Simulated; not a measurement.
## Au_Zn in ZnS (F-43m), charge 0

Aim: the structure, spin and electronic states of Au_Zn in ZnS (F-43m) with charge 0. The model is a cell of 54 host atoms with 1 Zn taken out and 1 Au put in.

Calculated with an electronic-structure code; plane-wave PAW DFT, r2SCAN; relaxation and single points of a defect supercell.

### Step 1. Starting point

The cell holds 54 atoms: 26 Zn, 27 S and 1 Au. Its edges and angles: a = 11.435 Å, b = 11.435 Å, c = 11.435 Å, α = 60.0°, β = 60.0°, γ = 60.0°. It derives from ZnS (space group F-43m). Nearest the centre at fractional (0.667, 0.333, 0.667): Au47 at 0.00 Å, S22 at 2.33 Å, S40 at 2.33 Å, S24 at 2.33 Å, S28 at 2.33 Å, Zn43 at 3.81 Å, Zn35 at 3.81 Å, Zn11 at 3.81 Å.

Structure file:

```xyz
54
Lattice="0.0000 8.0855 8.0855 8.0855 0.0000 8.0855 8.0855 8.0855 0.0000" Properties=species:S:1:pos:R:3 pbc="T T T"
Zn    0.0000    0.0000    0.0000
S     4.0427    4.0427    4.0427
Zn    2.6952    2.6952    0.0000
S     6.7379    6.7379    4.0427
Zn    5.3903    5.3903    0.0000
S     9.4331    9.4331    4.0427
Zn    2.6952    0.0000    2.6952
S     6.7379    4.0427    6.7379
Zn    5.3903    2.6952    2.6952
S     9.4331    6.7379    6.7379
Zn    8.0855    5.3903    2.6952
S    12.1282    9.4331    6.7379
Zn    5.3903    0.0000    5.3903
S     9.4331    4.0427    9.4331
Zn    8.0855    2.6952    5.3903
S    12.1282    6.7379    9.4331
Zn   10.7806    5.3903    5.3903
S    14.8234    9.4331    9.4331
Zn    0.0000    2.6952    2.6952
S     4.0427    6.7379    6.7379
Zn    2.6952    5.3903    2.6952
S     6.7379    9.4331    6.7379
Zn    5.3903    8.0855    2.6952
S     9.4331   12.1282    6.7379
Zn    2.6952    2.6952    5.3903
S     6.7379    6.7379    9.4331
Zn    5.3903    5.3903    5.3903
S     9.4331    9.4331    9.4331
Zn    8.0855    8.0855    5.3903
S    12.1282   12.1282    9.4331
Zn    5.3903    2.6952    8.0855
S     9.4331    6.7379   12.1282
Zn    8.0855    5.3903    8.0855
S    12.1282    9.4331   12.1282
Zn   10.7806    8.0855    8.0855
S    14.8234   12.1282   12.1282
Zn    0.0000    5.3903    5.3903
S     4.0427    9.4331    9.4331
Zn    2.6952    8.0855    5.3903
S     6.7379   12.1282    9.4331
Zn    5.3903   10.7806    5.3903
S     9.4331   14.8234    9.4331
Zn    2.6952    5.3903    8.0855
S     6.7379    9.4331   12.1282
Zn    5.3903    8.0855    8.0855
S     9.4331   12.1282   12.1282
Au    8.0855   10.7806    8.0855
S    12.1282   14.8234   12.1282
Zn    5.3903    5.3903   10.7806
S     9.4331    9.4331   14.8234
Zn    8.0855    8.0855   10.7806
S    12.1282   12.1282   14.8234
Zn   10.7806   10.7806   10.7806
S    14.8234   14.8234   14.8234
```

Known beforehand: the electronic dielectric constant, 6.09, and the static one, 9.21, computed on the host (DFPT, PBEsol, on the r2SCAN cell), and a cell off the functional's own equilibrium shifts the ionic part.

The cell's shortest repeat is 11.4 Å.

Spin is on, and the cell's moment is fixed at 1 μB.

### Step 2. Relaxing the atoms, r2SCAN

Random displacements of about 0.05 Å break the site symmetry at the start, so that the relaxation can reach a distorted minimum if there is one. Forces are taken at one point at (¼, ¼, ¼). The electron count is odd, so at least one spin is unpaired; this run locks the moment at 1 μB.

The input, q0_M1.relax/input.yaml:

```yaml
crystal:
  lattice:
    - [0.0, 2.69516123, 2.69516123]
    - [2.69516123, 0.0, 2.69516123]
    - [2.69516123, 2.69516123, 0.0]
  atoms:
    - { symbol: Zn, position: [0.0, 0.0, 0.0] }
    - { symbol: S, position: [0.75, 0.75, 0.75] }
  supercell: [3, 3, 3]
  defects: [{ substitution: { at: 46, symbol: Au } }]
basis:
  ecutwfc: 500
  xc_grid: 2
hamiltonian:
  xc: r2scan
  pseudopotentials: { kind: paw, paw: { folder: soft_1 } }
kpoints:
  mp_grid: { grid: [1, 1, 1], shift: [0.25, 0.25, 0.25] }
magnetization:
  spin_polarized: true
  initial_magnetization: 1
  spin_locking: { lock_magnetization: hard }
scf:
  occupations: { method: fixed }
  max_iter: 60
output:
  forces: true
  charged_corrections: { epsilon: 6.09, static_epsilon: 9.21 }
relax:
  f_tol: 0.02
  max_steps: 80
  random_displacement: { amplitude: 0.05, seed: 2529 }
checkpoint:
  write: "../q0_M1.relax.run"
  compress: false
  write_wavefunctions: true
  write_every: 100000
```

On the command line:

```
$ dft run input.yaml --threads 4 --pin off --max-ram 15073MiB --backend cpu --events-out ev --progress --plain --runs-dir out
```

Numbers of over 12 decimals in the logs are rounded to 6 here.

What it wrote:

```text
[... repeated set-up lines and file paths are left out, and long positions are rounded to six places ...]
Warning: This run holds its total moment fixed (magnetization.spin_locking.lock_magnetization: hard) and mixes its density by anderson or broyden (scf.mixing.algorithm, typed or taken by auto). [...]
Engine: dft, aarch64-unknown-linux-gnu
Pseudopotentials: kind: paw
Pseudopotential: Zn, paw, valence charge 12, recommended cutoff 500 eV (meta_gga), soft_1/Zn.paw
Pseudopotential: S, paw, valence charge 6, recommended cutoff 500 eV (meta_gga), soft_1/S.paw
Pseudopotential: Au, paw, valence charge 19, recommended cutoff 500 eV (meta_gga), soft_1/Au.paw
Functional definition: r2SCAN
  parameter k0 = 0.174
  parameter k1 = 0.065
  parameter a1 = 4.9479
  exchange = r2scan_x(k0 = k0, k1 = k1, a1 = a1)
  correlation = r2scan_c
Crystal: 54 atoms, lattice volume = 1057.178 Å³
Basis set: ecut = 500 eV, 26813 PW (Γ), exchange–correlation on 180×180×180 points (8 copies of the dense FFT grid, shifted against one another)
Bands: 301, of which v1, the nominal top of the filled ones, is band 247 counted from 1 (246 counted from 0)
Symmetry: 1 space group operations
k-points: 1
Non-local potential: Zn, projectors of the file, l = 0: 2, l = 1: 2, l = 2: 3, l = 3: 1
Non-local potential: S, projectors of the file, l = 0: 2, l = 1: 2, l = 2: 1
Non-local potential: Au, projectors of the file, l = 0: 3, l = 1: 2, l = 2: 2, l = 3: 1
PAW form: soft (Blöchl's): semilocal exchange-correlation on the pseudo side does not see the compensation charge
PAW frozen core: Zn, regenerated for the run's functional (the file was generated under x = pbe(κ = 0.804, μ = 0.219515), c = pbe(β = 0.066725))
PAW frozen core: S, regenerated for the run's functional (the file was generated under x = pbe(κ = 0.804, μ = 0.219515), c = pbe(β = 0.066725))
PAW frozen core: Au, regenerated for the run's functional (the file was generated under x = pbe(κ = 0.804, μ = 0.219515), c = pbe(β = 0.066725))
PAW one-centre angular grid: Zn, 590 points (default); XC on 160 Gauss nodes
PAW one-centre angular grid: S, 302 points (default); XC on 160 Gauss nodes
PAW one-centre angular grid: Au, 590 points (default); XC on 160 Gauss nodes
Initial density: superposition of atomic densities (chi_scale 0.1, normalization cell, long waves kept (reshape's long-wave potential 0.37 eV rms))
Starting moments: Σ|m| = 1 μB on 54 of 54 sites
Initial wavefunctions: pseudopotential atomic-orbital guess
Functional: x = r2scan, c = r2scan; τ floored in thin density (d = 2e-4 eV/Å³)
SCF iter   1: F=—  HF=-124154.345874 eV  |F-HF|=—  |Δ(HF+E_count)|=         —  Δρ=5.31e-2 (↑5.20e-2 ↓5.31e-2)  dr2=3.16e2  dr2_τ=1.91e0  dr2_m=2.23e-2  M=1.000 μB ∫|m|=1.005 μB  β_m=1.20  ethr=3.10e-3  ⟨swp⟩=5.0  Hψ=2242  notcnv=0  defer=84
preconditioner: auto → Resta (q_TF=auto, 2.403 Å⁻¹)  ε∞=5.4  [insulator: Δε(μ)=0.069 eV  Ē_g=11.974 eV  n_scr=258 (ndim 8)  ℏωp=25.2 eV  f_vac=0.000  ε∞_Penn≈5.4]
spin=Collinear: Resta preconditioning applied to the charge; magnetization (m = ρ↑ − ρ↓) channel mixes plain (no charge-response kernel on spin).
SCF iter   2: F=—  HF=-124136.996123 eV  |F-HF|=—  |Δ(HF+E_count)|=    1.73e1  Δρ=1.96e-2 (↑1.96e-2 ↓1.83e-2)  dr2=1.22e1  dr2_τ=2.21e0  dr2_m=4.61e-2  M=1.000 μB ∫|m|=1.084 μB  β_m=1.20  ethr=3.10e-3  ⟨swp⟩=4.0  Hψ=1353  notcnv=0  defer=103  κ⁻¹=1.0e0(r=1)
SCF iter   3: F=—  HF=-124136.470085 eV  |F-HF|=—  |Δ(HF+E_count)|=   5.26e-1  Δρ=1.27e-2 (↑1.27e-2 ↓1.25e-2)  dr2=5.31e0  dr2_τ=2.63e-2  dr2_m=8.61e-3  M=1.000 μB ∫|m|=1.155 μB  β_m=1.20  ethr=2.47e-3  ⟨swp⟩=2.0  Hψ=1154  notcnv=0  defer=102  κ⁻¹=6.1e-3(r=2)
SCF iter   4: F=—  HF=-124136.116382 eV  |F-HF|=—  |Δ(HF+E_count)|=   3.54e-1  Δρ=6.49e-3 (↑6.40e-3 ↓6.49e-3)  dr2=1.40e0  dr2_τ=3.95e-3  dr2_m=3.21e-3  M=1.000 μB ∫|m|=1.221 μB  β_m=1.20  ethr=1.08e-3  ⟨swp⟩=2.5  Hψ=1158  notcnv=0  defer=105  κ⁻¹=1.7e-3(r=3)
SCF iter   5: F=—  HF=-124136.197040 eV  |F-HF|=—  |Δ(HF+E_count)|=   8.07e-2  Δρ=3.27e-3 (↑3.27e-3 ↓2.94e-3)  dr2=4.64e-1  dr2_τ=3.63e-3  dr2_m=3.35e-3  M=1.000 μB ∫|m|=1.229 μB  β_m=1.20  ethr=2.85e-4  ⟨swp⟩=2.5  Hψ=1003  notcnv=0  defer=105  κ⁻¹=1.2e-4(r=4)
SCF iter   6: F=—  HF=-124136.220287 eV  |F-HF|=—  |Δ(HF+E_count)|=   2.32e-2  Δρ=1.99e-3 (↑1.34e-3 ↓1.99e-3)  dr2=9.48e-2  dr2_τ=7.01e-4  dr2_m=4.19e-3  M=1.000 μB ∫|m|=1.168 μB  β_m=1.20  ethr=9.42e-5  ⟨swp⟩=3.0  Hψ=1005  notcnv=0  defer=105  κ⁻¹=3.6e-5(r=5)
SCF iter   7: F=—  HF=-124136.229159 eV  |F-HF|=—  |Δ(HF+E_count)|=   8.87e-3  Δρ=2.11e-3 (↑1.19e-3 ↓2.11e-3)  dr2=9.90e-2  dr2_τ=5.50e-4  dr2_m=3.46e-3  M=1.000 μB ∫|m|=1.169 μB  β_m=1.20  ethr=1.92e-5  ⟨swp⟩=2.0  Hψ=1164  notcnv=0  defer=105  κ⁻¹=1.8e-5(r=6)
SCF iter   8: F=—  HF=-124136.229354 eV  |F-HF|=—  |Δ(HF+E_count)|=   1.95e-4  Δρ=2.11e-3 (↑1.21e-3 ↓2.11e-3)  dr2=9.94e-2  dr2_τ=5.64e-4  dr2_m=3.48e-3  M=1.000 μB ∫|m|=1.170 μB  β_m=1.20  ethr=1.92e-5  ⟨swp⟩=1.0  Hψ=506  notcnv=0  defer=104  κ⁻¹=3.6e-8(r=7)
SCF iter   9: F=—  HF=-124136.230403 eV  |F-HF|=—  |Δ(HF+E_count)|=   1.05e-3  Δρ=2.21e-3 (↑1.22e-3 ↓2.21e-3)  dr2=1.05e-1  dr2_τ=6.22e-4  dr2_m=4.24e-3  M=1.000 μB ∫|m|=1.175 μB  β_m=1.20  ethr=1.92e-5  ⟨swp⟩=2.0  Hψ=508  notcnv=0  defer=103  κ⁻¹=3.6e-8(r=8)
SCF iter  10: F=—  HF=-124136.200261 eV  |F-HF|=—  |Δ(HF+E_count)|=   3.01e-2  Δρ=2.25e-3 (↑5.83e-4 ↓2.25e-3)  dr2=5.38e-2  dr2_τ=1.30e-3  dr2_m=1.42e-2  M=1.000 μB ∫|m|=1.261 μB  β_m=1.20  ethr=1.92e-5  ⟨swp⟩=5.0  Hψ=1343  notcnv=0  defer=105  κ⁻¹=2.2e-6(r=8)
SCF iter  11: F=—  HF=-124136.215310 eV  |F-HF|=—  |Δ(HF+E_count)|=   1.50e-2  Δρ=1.24e-3 (↑3.42e-4 ↓1.24e-3)  dr2=1.80e-2  dr2_τ=3.67e-4  dr2_m=4.13e-3  M=1.000 μB ∫|m|=1.195 μB  β_m=1.20  ethr=1.09e-5  ⟨swp⟩=3.5  Hψ=1083  notcnv=0  defer=105  κ⁻¹=4.6e-6(r=8)
SCF iter  12: F=—  HF=-124136.223500 eV  |F-HF|=—  |Δ(HF+E_count)|=   8.19e-3  Δρ=6.69e-4 (↑1.98e-4 ↓6.69e-4)  dr2=4.65e-3  dr2_τ=9.05e-5  dr2_m=1.27e-3  M=1.000 μB ∫|m|=1.179 μB  β_m=1.20  ethr=3.65e-6  ⟨swp⟩=4.0  Hψ=1178  notcnv=0  defer=105  κ⁻¹=1.4e-5(r=8)
SCF iter  13: F=—  HF=-124136.227154 eV  |F-HF|=—  |Δ(HF+E_count)|=   3.65e-3  Δρ=4.79e-4 (↑1.52e-4 ↓4.79e-4)  dr2=2.49e-3  dr2_τ=4.47e-5  dr2_m=5.48e-4  M=1.000 μB ∫|m|=1.184 μB  β_m=1.20  ethr=9.43e-7  ⟨swp⟩=3.0  Hψ=1251  notcnv=0  defer=105  κ⁻¹=2.6e-5(r=8)
SCF iter  14: F=—  HF=-124136.227797 eV  |F-HF|=—  |Δ(HF+E_count)|=   6.43e-4  Δρ=4.95e-4 (↑1.33e-4 ↓4.95e-4)  dr2=2.79e-3  dr2_τ=4.19e-5  dr2_m=5.38e-4  M=1.000 μB ∫|m|=1.182 μB  β_m=1.20  ethr=5.06e-7  ⟨swp⟩=2.0  Hψ=999  notcnv=0  defer=105  κ⁻¹=5.3e-5(r=8)
[...]
SCF iter   4: F=—  HF=-124136.948012 eV  |F-HF|=—  |Δ(HF+E_count)|=   1.08e-4  Δρ=4.85e-5 (↑4.80e-5 ↓4.85e-5)  dr2=4.68e-5  dr2_τ=9.80e-7  dr2_m=3.24e-6  M=1.000 μB ∫|m|=1.195 μB  β_m=1.20  ethr=1.80e-7  ⟨swp⟩=2.0  Hψ=1000  notcnv=0  defer=96  κ⁻¹=1.4e-3(r=3)
SCF iter   5: F=—  HF=-124136.948761 eV  |F-HF|=—  |Δ(HF+E_count)|=   7.49e-4  Δρ=5.69e-5 (↑2.95e-5 ↓5.69e-5)  dr2=5.42e-5  dr2_τ=5.28e-7  dr2_m=3.93e-6  M=1.000 μB ∫|m|=1.195 μB  β_m=1.20  ethr=9.49e-9  ⟨swp⟩=2.0  Hψ=999  notcnv=0  defer=96  κ⁻¹=5.1e-4(r=4)
SCF iter   6: F=—  HF=-124136.948762 eV  |F-HF|=—  |Δ(HF+E_count)|=   4.01e-7  Δρ=5.68e-5 (↑2.94e-5 ↓5.68e-5)  dr2=5.49e-5  dr2_τ=5.20e-7  dr2_m=3.82e-6  M=1.000 μB ∫|m|=1.195 μB  β_m=1.20  ethr=9.49e-9  ⟨swp⟩=1.0  Hψ=506  notcnv=0  defer=96  κ⁻¹=3.3e-7(r=5)
SCF iter   7: F=—  HF=-124136.948761 eV  |F-HF|=—  |Δ(HF+E_count)|=   5.66e-7  Δρ=5.28e-5 (↑2.93e-5 ↓5.28e-5)  dr2=4.86e-5  dr2_τ=4.47e-7  dr2_m=3.10e-6  M=1.000 μB ∫|m|=1.195 μB  β_m=1.20  ethr=9.49e-9  ⟨swp⟩=1.0  Hψ=506  notcnv=0  defer=96  κ⁻¹=3.3e-7(r=6)
SCF iter   8: F=—  HF=-124136.948762 eV  |F-HF|=—  |Δ(HF+E_count)|=   1.28e-6  Δρ=1.82e-5 (↑1.11e-5 ↓1.82e-5)  dr2=6.52e-6  dr2_τ=1.24e-7  dr2_m=8.71e-7  M=1.000 μB ∫|m|=1.195 μB  β_m=1.20  ethr=9.49e-9  ⟨swp⟩=2.5  Hψ=1001  notcnv=0  defer=96  κ⁻¹=2.9e-7(r=7)
SCF iter   9: F=—  HF=-124136.948764 eV  |F-HF|=—  |Δ(HF+E_count)|=   1.36e-6  Δρ=1.61e-5 (↑5.78e-6 ↓1.61e-5)  dr2=3.83e-6  dr2_τ=5.77e-8  dr2_m=6.38e-7  M=1.000 μB ∫|m|=1.195 μB  β_m=1.20  ethr=1.32e-9  ⟨swp⟩=2.0  Hψ=999  notcnv=0  defer=96  κ⁻¹=2.7e-7(r=8)
SCF iter  10: F=—  HF=-124136.948764 eV  |F-HF|=—  |Δ(HF+E_count)|=   6.39e-7  Δρ=7.52e-6 (↑3.74e-6 ↓7.52e-6)  dr2=1.05e-6  dr2_τ=1.36e-8  dr2_m=9.67e-8  M=1.000 μB ∫|m|=1.195 μB  β_m=1.20  ethr=7.78e-10  ⟨swp⟩=2.5  Hψ=1000  notcnv=0  defer=96  κ⁻¹=3.2e-6(r=8)
SCF iter  11: F=—  HF=-124136.948765 eV  |F-HF|=—  |Δ(HF+E_count)|=   1.08e-7  Δρ=2.63e-6 (↑1.92e-6 ↓2.63e-6)  dr2=1.55e-7  dr2_τ=1.94e-9  dr2_m=9.55e-9  M=1.000 μB ∫|m|=1.195 μB  β_m=1.20  ethr=2.12e-10  ⟨swp⟩=2.0  Hψ=999  notcnv=0  defer=96  κ⁻¹=4.3e-6(r=8)
SCF iter  12: F=-124136.948765 eV  HF=-124136.948765 eV  |F-HF|=1.15e-8  |Δ(HF+E_count)|=   2.68e-8  Δρ=1.26e-6 (↑1.21e-6 ↓1.26e-6)  dr2=4.42e-8  dr2_τ=4.31e-10  dr2_m=2.41e-10  M=1.000 μB ∫|m|=1.195 μB  ethr=2.03e-11  ⟨swp⟩=4.0  Hψ=1922  notcnv=0
SCF 6 converged in 12 iterations: F = -124136.948765 eV  dr2 = 4.42e-8
relax step   6: F+E_penalty+E_count = -124136.94876459 eV  Δ(F+E_penalty+E_count) = -5.826e-4 eV  max|allowed force component| = 1.601e-2 eV/Å  Δτ_max = 0.0171 Å  (12 SCF iters, accepted)
NSCF: frozen V_eff on 1 k-points
the band table was solved once a step of the walk had ended and its energy, with any forces and stress, was formed, with the checks that follow a solve (2650 applications of the Hamiltonian). They found nothing against the state; [...]
iter 1 solved again at ethr=8.99e-12 eV; its pass at ethr=3.10e-3 eV (dr2=4.43e-8 eV) is discarded
SCF iter   1: F=—  HF=-124136.948765 eV  |F-HF|=—  |Δ(HF+E_count)|=         —  Δρ=1.26e-6 (↑1.21e-6 ↓1.26e-6)  dr2=4.42e-8  dr2_τ=4.31e-10  dr2_m=2.40e-10  M=1.000 μB ∫|m|=1.195 μB  β_m=1.20  ethr=8.99e-12  ⟨swp⟩=1.0  Hψ=1678  notcnv=0
SCF iter   2: F=-124136.948765 eV  HF=-124136.948765 eV  |F-HF|=8.28e-9  |Δ(HF+E_count)|=   7.68e-9  Δρ=9.20e-7 (↑9.11e-7 ↓9.20e-7)  dr2=2.67e-8  dr2_τ=2.34e-10  dr2_m=2.52e-11  M=1.000 μB ∫|m|=1.195 μB  ethr=8.97e-12  ⟨swp⟩=3.0  Hψ=1189  notcnv=0
SCF 7 converged in 2 iterations: F = -124136.948765 eV  dr2 = 2.67e-8
NSCF: frozen V_eff on 1 k-points
the band table was solved once a step of the walk had ended and its energy, with any forces and stress, was formed, with the checks that follow a solve (1832 applications of the Hamiltonian). They found nothing against the state; [...]
SCF converged after 2 iterations
Stability not checked: this state was not tested for a lower state beside it, because the mixer in use, unlike msr1, does not test its closes by its own steps (another_mixer; see scf.mixing.algorithm and scf.lower_state_search)
Magnetization: 1.0000 μB (247.0000 up, 246.0000 down)
Absolute magnetization: 1.1975 μB (∫|ρ↑−ρ↓|, with the PAW one-centre terms)
Spin contamination: 0.0041 ħ² per cell (⟨S²⟩ above its minimum at these occupations)
Per-site moments (μB) at R_I (Å): [(9.145237328843368e-5, 0.959552), (0.00844978, 0.956672), (0.000157463, 0.959617), [... 51 left out ...]
Free energy (F): -124136.948765 eV
Harris-Foulkes:  -124136.948765 eV  (|F-HF|=8.28e-9)
Internal energy: -124136.948765 eV  (E = F + TS)
E sigma→0 (E₀):  -124136.948765 eV
Fermi energy:    6.216847 (↑ 6.129304, ↓ 6.216847) eV
--- Per-component energies (eV) ---
  E_band       = -436.393349
  E_kinetic    = 7243.524658
  E_local      = -61983.794697  (includes V_loc(G=0)·N_el)
  E_nonlocal   = 22514.238078
  E_hartree    = 23826.448536
  E_xc         = -4294.113766
  E_vxc        = -4035.181500  (∫ρ·V_xc dr)
  E_paw        = -76241.037038  (= ΣΔE_a)
  E_vpaw       = -12029.943433  (= ΣTr[D̂ρ^β])
  E_aug_tail   = 0.001884  (compensation charges beyond the density's cutoff)
  E_vtau       = 201.862753  (kinetic-family band-sum trace: ∫τ·v_τ [+ j·A + Jᵃ·Aᵃ] dr)
  E_ewald      = -35194.328232
  E_core_change = -7.888188  (= ΣΔE_core)
  E_smearing   = -0.000000  (= −TS)
  E_closure    = -0.000000  (closes the sum)
  Σ components = -124136.948765   (vs F -124136.948765, Δ=0.00e0)
--- Forces (eV/Å), atoms counted from 1 ---
  atom   1  Zn     0.00040439     0.00265833     0.00036001
  atom   2  S     -0.00068419    -0.00020984    -0.00154106
  [... 8 atoms left out ...]
  atom  11  Zn     0.00017877     0.00148082     0.00510386
  [... 10 atoms left out ...]
  atom  22  S     -0.01045080     0.01315250     0.00066320
  [... 1 atom left out ...]
  atom  24  S     -0.01092537     0.00685145     0.00071962
  atom  25  Zn     0.00018961     0.00680234     0.00272444
  [... 2 atoms left out ...]
  atom  28  S     -0.00724429     0.00328765     0.01533299
  [... 6 atoms left out ...]
  atom  35  Zn     0.00372788    -0.00341887     0.00074367
  [... 4 atoms left out ...]
  atom  40  S      0.01246427    -0.00587485    -0.01598553
  [... 2 atoms left out ...]
  atom  43  Zn    -0.00103338     0.00255723     0.00170314
  [... 3 atoms left out ...]
  atom  47  Au     0.01182224     0.00165662     0.00279518
  [... 5 atoms left out ...]
  atom  53  Zn     0.00111242    -0.00373959     0.00188430
  [... 1 atom left out ...]
  max |Σ_I F_I| component: 1.23e-3 eV/Å
--- Band table (eV) ---
  k-point 0 ↑: bands = ["-100.7722", "-51.7754", "-51.6277", "-51.3284", [... 293 left out ...] "12.9016", "13.0981", "13.1034", "13.2062"]
  k-point 0 ↓: bands = ["-100.5869", "-51.4354", "-51.3746", "-51.2497", [... 293 left out ...] "12.9130", "13.1057", "13.1099", "13.2157"]
--- Relaxed structure (6 steps of the walk, 6 accepted, 0 SCFs on fresh bases) ---
  F+E_penalty+E_count = -124136.94876459 eV   max|allowed force component| = 1.601e-2 eV/Å
  atoms:
    - { symbol: Zn, position: [-0.000271, 0.002159, -0.001348] }
    - { symbol: S, position: [0.251374, 0.249700, 0.249328] }
    [... 8 atoms left out ...]
    - { symbol: Zn, position: [-1.016047832894107e-5, 0.333407, 0.664500] }
    [... 10 atoms left out ...]
    - { symbol: S, position: [0.577366, 0.240441, 0.575865] }
    [... 1 atom left out ...]
    - { symbol: S, position: [0.577143, 0.254409, 0.924255] }
    - { symbol: Zn, position: [0.329549, 0.335846, 0.000973] }
    [... 2 atoms left out ...]
    - { symbol: S, position: [0.580675, 0.593625, 0.586190] }
    [... 6 atoms left out ...]
    - { symbol: Zn, position: [0.331656, 0.667317, 0.668607] }
    [... 4 atoms left out ...]
    - { symbol: S, position: [0.925321, 0.250085, 0.577903] }
    [... 2 atoms left out ...]
    - { symbol: Zn, position: [0.667406, 0.336036, -0.001085] }
    [... 3 atoms left out ...]
    - { symbol: Au, position: [0.652697, 0.335531, 0.661293] }
    [... 5 atoms left out ...]
    - { symbol: Zn, position: [0.669764, 0.667646, 0.669650] }
    [... 1 atom left out ...]
```

Run time: 9.7 min. Hardware: 4 threads of Arm Neoverse V1, shared host; peak memory 5 GiB; 38 min of CPU time.

Relaxation path:

```csv
step,energy less that of the first step (eV),largest force component (eV/Å)
1,0.0000,1.1037
2,-0.5783,0.3043
3,-0.6556,0.4808
4,-0.7156,0.0972
5,-0.7189,0.0276
6,-0.7195,0.0160
```

The atoms that moved most (Å, from the sites as typed, ahead of the random displacement, the mean shift of all atoms taken out):

```csv
atom,dx,dy,dz,length
S22,-0.139,-0.105,-0.132,0.219
Au47,-0.027,-0.153,-0.101,0.186
S28,0.105,0.005,0.055,0.118
S24,0.095,0.015,-0.021,0.099
S40,-0.045,0.029,0.064,0.084
Zn41,-0.055,0.019,-0.035,0.068
Zn53,0.030,0.053,0.027,0.066
Zn45,-0.048,-0.012,0.000,0.050
```

The largest force component ends at 0.0160 eV/Å, within the tolerance of 0.02 eV/Å. The energy fell by 0.72 eV, counted from the randomly displaced start.

Neighbours of Au47 at the end:

```csv
atom,distance (Å)
S22,2.391
S28,2.422
S24,2.462
S40,2.549
Zn29,3.666
Zn45,3.729
Zn35,3.736
Zn51,3.754
Zn41,3.788
Zn25,3.793
```

(Part 1 of 2 ends here.)

[Logs are printed without paths, hosts, clocks, repeated set-up lines and the standing remarks that a program may print on its own settings, such as how far it seeks lower states.]

[Hosts, paths, dates, database ids (printed as entryN), source tags and the programs' standing remarks are cut or masked in the printed files.]

[A defect's name tells the site on which it was built; relaxed atoms can leave that site.]

[For some hosts the program warned that the k-mesh of the response run may be too coarse for force constants and the static dielectric constant; such warnings are not shown here.]
